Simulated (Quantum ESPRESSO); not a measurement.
## Collinear magnetic orders of LaCo2P2 with Quantum ESPRESSO

Does LaCo2P2 prefer parallel or opposed moments, or none?

Program: Quantum ESPRESSO 7.5. Level of theory: PBE; plane waves with GBRV 1.5 PBE potentials, no spin-orbit coupling. Results are calculated unless marked as measured.

**What experiment says.**

For LaCo2P2, tetragonal ThCr2Si2-type (polycrystalline, earlier study), “Co-existence of short- and long-range magnetic order in LaCo2P2” (2021, arxiv:2107.02560) quotes earlier work: moment (ordered moment per Co, perpendicular to [001]) 0.44 ± 0.03 μB [Literature value from an earlier neutron study; in-plane direction not resolved by powder …].

### 1. Starting point

Symmetry: I4/mmm, No. 139, tetragonal system. The conventional cell has a = 3.800 Å, b = 3.800 Å, c = 11.014 Å, α = 90.00°, β = 90.00°, γ = 90.00°. Nearest to La lie 8 P at 3.15 Å and 8 Co at 3.35 Å. Nearest to Co lie 4 P at 2.20 Å and 4 Co at 2.69 Å and 4 La at 3.35 Å. Nearest to P lie 4 Co at 2.20 Å and 4 La at 3.15 Å. Farther neighbours are not listed.

The cell comes from Materials Project 2023-11-01, a database of computed structures, and need not be the stable phase.

### 2. Run 1 (ferro ++)

The signs are those of the starting moments on the seeded atoms, the atoms that are given a moment.

The input, pw.in:

```
&CONTROL
  calculation = 'scf'
  prefix = 'pwscf'
  outdir = './tmp'
  pseudo_dir = './pseudo'
  disk_io = 'nowf'
/
&SYSTEM
  ibrav = 0
  celldm(1) = 8
  nat = 5
  ntyp = 3
  ecutwfc = 40
  ecutrho = 280
  nbnd = 39
  occupations = 'smearing'
  smearing = 'fd'
  degauss = 0.00367493
  nspin = 2
  starting_magnetization(1) = 0
  starting_magnetization(2) = 0.1176
  starting_magnetization(3) = 0
/
&ELECTRONS
  conv_thr = 1d-08
  electron_maxstep = 150
  mixing_beta = 0.3
/
ATOMIC_SPECIES
La    138.9055 la_pbe_v1.uspp.F.UPF
Co     58.9332 co_pbe_v1.2.uspp.F.UPF
P      30.9738 p_pbe_v1.5.uspp.F.UPF
CELL_PARAMETERS alat
  -0.4488546757941    0.4488546757941    1.3008520395518
   0.4488546757941   -0.4488546757941    1.3008520395518
   0.4488546757941    0.4488546757941   -1.3008520395518
ATOMIC_POSITIONS crystal
La      0.0000000000    0.0000000000    0.0000000000
Co      0.7500000000    0.2500000000    0.5000000000
Co      0.2500000000    0.7500000000    0.5000000000
P       0.3503490900    0.3503490900    0.0000000000
P       0.6496509100    0.6496509100    0.0000000000
K_POINTS automatic
12 12 12 0 0 0
```

Launch:

```sh
$ OMP_NUM_THREADS=1 mpirun -n 4 pw.x -nk 4 -in pw.in > pw.out
```

The log of the run:

```text
Program PWSCF v.7.5 starts

     Message from routine setup:
     using ibrav=0 with symmetry is DISCOURAGED, use correct ibrav instead

     K-points division:     npool     =       4
     Subspace diagonalization in iterative solution of the eigenvalue problem:

     G-vector sticks info
     --------------------
     sticks:   dense  smooth     PW     G-vecs:    dense   smooth      PW
     Sum        2353    1353    485                42319    18365    4009

     Using Slab Decomposition

     bravais-lattice index     =            0
     lattice parameter (alat)  =       8.0000  a.u.
     unit-cell volume          =     536.7467 (a.u.)^3
     number of atoms/cell      =            5
     number of atomic types    =            3
     number of electrons       =        55.00
     number of Kohn-Sham states=           39
     kinetic-energy cutoff     =      40.0000  Ry
     charge density cutoff     =     280.0000  Ry
     scf convergence threshold =      1.0E-08
     mixing beta               =       0.3000
     number of iterations used =            8  plain     mixing
     Exchange-correlation=  SLA  PW   PBX  PBC
                           (   1   4   3   4   0   0   0)

     celldm(1)=   8.000000  celldm(2)=   0.000000  celldm(3)=   0.000000
     celldm(4)=   0.000000  celldm(5)=   0.000000  celldm(6)=   0.000000

     crystal axes: (cart. coord. in units of alat)
               a(1) = (  -0.448855   0.448855   1.300852 )
               a(2) = (   0.448855  -0.448855   1.300852 )
               a(3) = (   0.448855   0.448855  -1.300852 )

     reciprocal axes: (cart. coord. in units 2 pi/alat)
               b(1) = ( -0.000000  1.113946  0.384363 )
               b(2) = (  1.113946 -0.000000  0.384363 )
               b(3) = (  1.113946  1.113946  0.000000 )

     PseudoPot. # 1 for La read from file:
     la_pbe_v1.uspp.F.UPF
     Pseudo is Ultrasoft + core correction, Zval = 11.0
     Generated by new atomic code, or converted to UPF format
     Using radial grid of  995 points,  8 beta functions with:
                l(1) =   0
                l(2) =   0
                l(3) =   1
                l(4) =   1
                l(5) =   2
                l(6) =   2
                l(7) =   3
                l(8) =   3
     Q(r) pseudized with  8 coefficients,  rinner =    1.700   1.700   1.700
                                                       1.700   1.700   1.700
                                                       1.700

     PseudoPot. # 2 for Co read from file:
     co_pbe_v1.2.uspp.F.UPF
     Pseudo is Ultrasoft + core correction, Zval = 17.0
     Generated by new atomic code, or converted to UPF format
     Using radial grid of  863 points,  6 beta functions with:
                l(1) =   0
                l(2) =   0
                l(3) =   1
                l(4) =   1
                l(5) =   2
                l(6) =   2
     Q(r) pseudized with  8 coefficients,  rinner =    1.200   1.200   1.200
                                                       1.200   1.200

     PseudoPot. # 3 for P  read from file:
     p_pbe_v1.5.uspp.F.UPF
     Pseudo is Ultrasoft + core correction, Zval =  5.0
     Generated by new atomic code, or converted to UPF format
     Using radial grid of  903 points,  6 beta functions with:
                l(1) =   0
                l(2) =   0
                l(3) =   1
                l(4) =   1
                l(5) =   2
                l(6) =   2
     Q(r) pseudized with  8 coefficients,  rinner =    1.300   1.300   1.300
                                                       1.300   1.300

     atomic species   valence    mass     pseudopotential
     La               11.00   138.90550     La( 1.00)
     Co               17.00    58.93320     Co( 1.00)
     P                 5.00    30.97380     P ( 1.00)

     Starting magnetic structure
     atomic species   magnetization
     La              0.000
     Co              0.118
     P               0.000

     16 Sym. Ops., with inversion, found

   Cartesian axes

     site n.     atom                  positions (alat units)
         1        La     tau(   1) = (   0.0000000   0.0000000   0.0000000  )
         2        Co     tau(   2) = (   0.0000000   0.4488547   0.6504260  )
         3        Co     tau(   3) = (   0.4488547   0.0000000   0.6504260  )
         4        P      tau(   4) = (  -0.0000000   0.0000000   0.9115047  )
         5        P      tau(   5) = (  -0.0000000  -0.0000000   1.6901994  )

     number of k points=   163  Fermi-Dirac smearing, width (Ry)=  0.0037

     Number of k-points >= 100: set verbosity='high' to print them.

     Dense  grid:    42319 G-vectors     FFT dimensions: (  64,  64,  64)

     Smooth grid:    18365 G-vectors     FFT dimensions: (  48,  48,  48)

     Check: negative core charge=   -0.000019
     Generating pointlists ...
     new r_m :   0.3072 (alat units)  2.4574 (a.u.) for type    1
     new r_m :   0.2142 (alat units)  1.7136 (a.u.) for type    2
     new r_m :   0.2142 (alat units)  1.7136 (a.u.) for type    3

     Initial potential from superposition of free atoms

     starting charge      52.9676, renormalised to      55.0000

     negative rho (up, down):  3.651E-02 3.652E-02
     Starting wfcs are   54 randomized atomic wfcs

     Self-consistent Calculation

     iteration #  1     ecut=    40.00 Ry     beta= 0.30
     Davidson diagonalization with overlap
     ethr =  1.00E-02,  avg # of iterations =  3.2

     negative rho (up, down):  1.309E-02 1.086E-02

     total energy              =    -718.71717222 Ry
     estimated scf accuracy    <      30.63921956 Ry

     total magnetization       =     1.95 Bohr mag/cell
     absolute magnetization    =     2.57 Bohr mag/cell

     iteration #  2     ecut=    40.00 Ry     beta= 0.30
     Davidson diagonalization with overlap
     ethr =  1.00E-02,  avg # of iterations =  4.5

     negative rho (up, down):  1.503E-02 1.297E-02

     total energy              =    -730.14745447 Ry
     estimated scf accuracy    <      41.07819681 Ry

     total magnetization       =     0.18 Bohr mag/cell
     absolute magnetization    =     0.23 Bohr mag/cell

     iteration #  3     ecut=    40.00 Ry     beta= 0.30
     Davidson diagonalization with overlap
     ethr =  1.00E-02,  avg # of iterations =  2.0

     negative rho (up, down):  1.788E-02 1.601E-02

     total energy              =    -730.10313230 Ry
     estimated scf accuracy    <       8.76822351 Ry

     total magnetization       =     0.43 Bohr mag/cell
     absolute magnetization    =     0.55 Bohr mag/cell

     [... further iterations left out ...]

     iteration # 18     ecut=    40.00 Ry     beta= 0.30
     Davidson diagonalization with overlap
     ethr =  4.71E-10,  avg # of iterations =  3.4

     negative rho (up, down):  2.326E-02 2.334E-02

     total energy              =    -730.94348918 Ry
     estimated scf accuracy    <       0.00000018 Ry

     total magnetization       =     1.04 Bohr mag/cell
     absolute magnetization    =     1.18 Bohr mag/cell

     iteration # 19     ecut=    40.00 Ry     beta= 0.30
     Davidson diagonalization with overlap
     ethr =  3.33E-10,  avg # of iterations =  2.0

     negative rho (up, down):  2.326E-02 2.334E-02

     total energy              =    -730.94348922 Ry
     estimated scf accuracy    <       0.00000004 Ry

     total magnetization       =     1.04 Bohr mag/cell
     absolute magnetization    =     1.17 Bohr mag/cell

     iteration # 20     ecut=    40.00 Ry     beta= 0.30
     Davidson diagonalization with overlap
     ethr =  8.00E-11,  avg # of iterations =  3.4

     negative rho (up, down):  2.326E-02 2.334E-02

     total energy              =    -730.94348923 Ry
     estimated scf accuracy    <       0.00000002 Ry

     total magnetization       =     1.04 Bohr mag/cell
     absolute magnetization    =     1.17 Bohr mag/cell

     iteration # 21     ecut=    40.00 Ry     beta= 0.30
     Davidson diagonalization with overlap
     ethr =  3.54E-11,  avg # of iterations =  1.1

     negative rho (up, down):  2.326E-02 2.334E-02

     Magnetic moment per site  (integrated on atomic sphere of radius R)
     atom   1 (R=0.307)  charge=  8.3867  magn=  0.0069
     atom   2 (R=0.214)  charge= 15.0458  magn=  0.5143
     atom   3 (R=0.214)  charge= 15.0458  magn=  0.5143
     atom   4 (R=0.214)  charge=  2.4873  magn=  0.0033
     atom   5 (R=0.214)  charge=  2.4873  magn=  0.0033

     End of self-consistent calculation

     Number of k-points >= 100: set verbosity='high' to print the bands.

     the Fermi energy is    14.4185 ev

!    total energy              =    -730.94348923 Ry
     estimated scf accuracy    <          8.9E-09 Ry
     smearing contrib. (-TS)   =      -0.00199711 Ry
     internal energy E=F+TS    =    -730.94149212 Ry

     The total energy is F=E-TS. E is the sum of the following terms:
     one-electron contribution =    -530.18214719 Ry
     hartree contribution      =     295.43367338 Ry
     xc contribution           =    -126.91091875 Ry
     ewald contribution        =    -369.28209956 Ry

     total magnetization       =     1.04 Bohr mag/cell
     absolute magnetization    =     1.17 Bohr mag/cell

     convergence has been achieved in  21 iterations

=------------------------------------------------------------------------------=
   JOB DONE.
=------------------------------------------------------------------------------=
```

Run time: 8 min. Hardware: 4 MPI ranks of Arm Neoverse V2, shared host; peak memory 1.2 GiB; 32 min of CPU time.

Spin moment in the atom's sphere by atom:

| atom | spin moment in the atom's sphere (μB) |
| --- | --- |
| La1 | 0.007 |
| Co2 | 0.514 |
| Co3 | 0.514 |
| P4 | 0.003 |
| P5 | 0.003 |

This step gave:

```
smearing term TS       : 0.02717 eV
magnetization          : 1.041 μB
absolute magnetization : 1.173 μB
final state            : ferromagnetic
```

Spin density in the ac plane of the conventional cell at fractional y = 0.000, with atoms of La and Co and P within 0.2 Å of it.

Ten even steps from '0' (0.0 e/Å³) to '9' (1.3 e/Å³), each cell a mean:
```
00000000000000
00000000000000
00000000000000
00000000000000
00000001000000
00000069300000
00000036100000
00000000000000
00000000000000
00000000000000
00000000000000
00000000000000
00000000000000
00000000000000
00000000000000
00000000000000
00000001000000
00000069300000
00000036100000
00000000000000
00000000000000
00000000000000
00000000000000
00000000000000
```
Columns run along a (3.8 Å), rows up along c (11.0 Å), edges of the conventional cell, whose origin can differ from the input's. Atoms in or near the plane, at fractional coordinates: La at (0.00, 0.00), Co at (0.50, 0.75), Co at (0.50, 0.25), P at (0.00, 0.35), P at (0.00, 0.65).

Valence density in the ac plane of the conventional cell at fractional y = 0.000, with atoms of La and Co and P within 0.2 Å of it. It is the smooth field of the valence electrons, not physical close to the nuclei.

Values in e/Å³, 24 rows by 14 columns, each cell a mean:
```
 0  1  2  1  0  0  0  0  0  0  1  1  2  1
 1  1  1  0  0  0  0  0  0  0  0  1  1  1
 0  0  0  0  0  0  0  0  0  0  0  0  0  0
 0  0  0  0  0  0  0  0  0  0  0  0  0  0
 0  0  0  0  0  2  4  5  3  1  0  0  0  0
 0  0  0  0  1  8 26 36 17  4  1  0  0  0
 1  1  1  1  1  5 17 23 12  3  1  1  1  1
 1  0  1  1  1  1  1  2  1  1  1  1  1  0
 1  0  1  1  0  0  0  0  0  0  0  1  1  1
 1  1  1  0  0  0  0  0  0  0  0  0  1  1
 0  0  0  0  0  0  0  0  0  0  0  0  0  0
 0  0  0  0  0  0  0  0  0  0  0  0  0  0
 0  0  0  0  0  0  0  0  0  0  0  0  0  0
 1  0  0  0  0  0  0  0  0  0  0  0  0  1
 1  1  1  0  0  0  0  0  0  0  0  1  1  0
 1  0  1  1  0  0  0  0  0  0  1  1  1  1
 0  1  1  1  1  2  4  5  3  1  1  1  1  1
 0  0  0  1  1  8 26 36 17  4  1  0  0  0
 0  0  0  0  1  5 17 23 12  3  1  0  0  0
 0  0  0  0  0  1  1  2  1  1  0  0  0  0
 0  0  0  0  0  0  0  0  0  0  0  0  0  0
 1  1  0  0  0  0  0  0  0  0  0  0  0  1
 2  2  1  1  0  0  0  0  0  0  0  1  1  2
 0  1  2  1  0  0  0  0  0  0  1  2  1  0
```
Columns run along a (3.8 Å), rows up along c (11.0 Å), edges of the conventional cell, whose origin can differ from the input's. Atoms in or near the plane, at fractional coordinates: La at (0.00, 0.00), Co at (0.50, 0.75), Co at (0.50, 0.25), P at (0.00, 0.35), P at (0.00, 0.65).

[end of part 1 of 3]

[Logs and program files are shortened in this print: banners, set-up blocks, solver, clock and traceback lines can be left out without a mark of their own.]

[Logs are printed without paths, hosts, clocks, repeated set-up lines and the standing remarks that a program may print on its own settings, such as how far it seeks lower states.]

[Hosts, paths, dates, database ids (printed as entryN), source tags and the programs' standing remarks are cut or masked in the printed files.]

[Where a cell is said to come from a database of computed structures, the database is the Materials Project.]
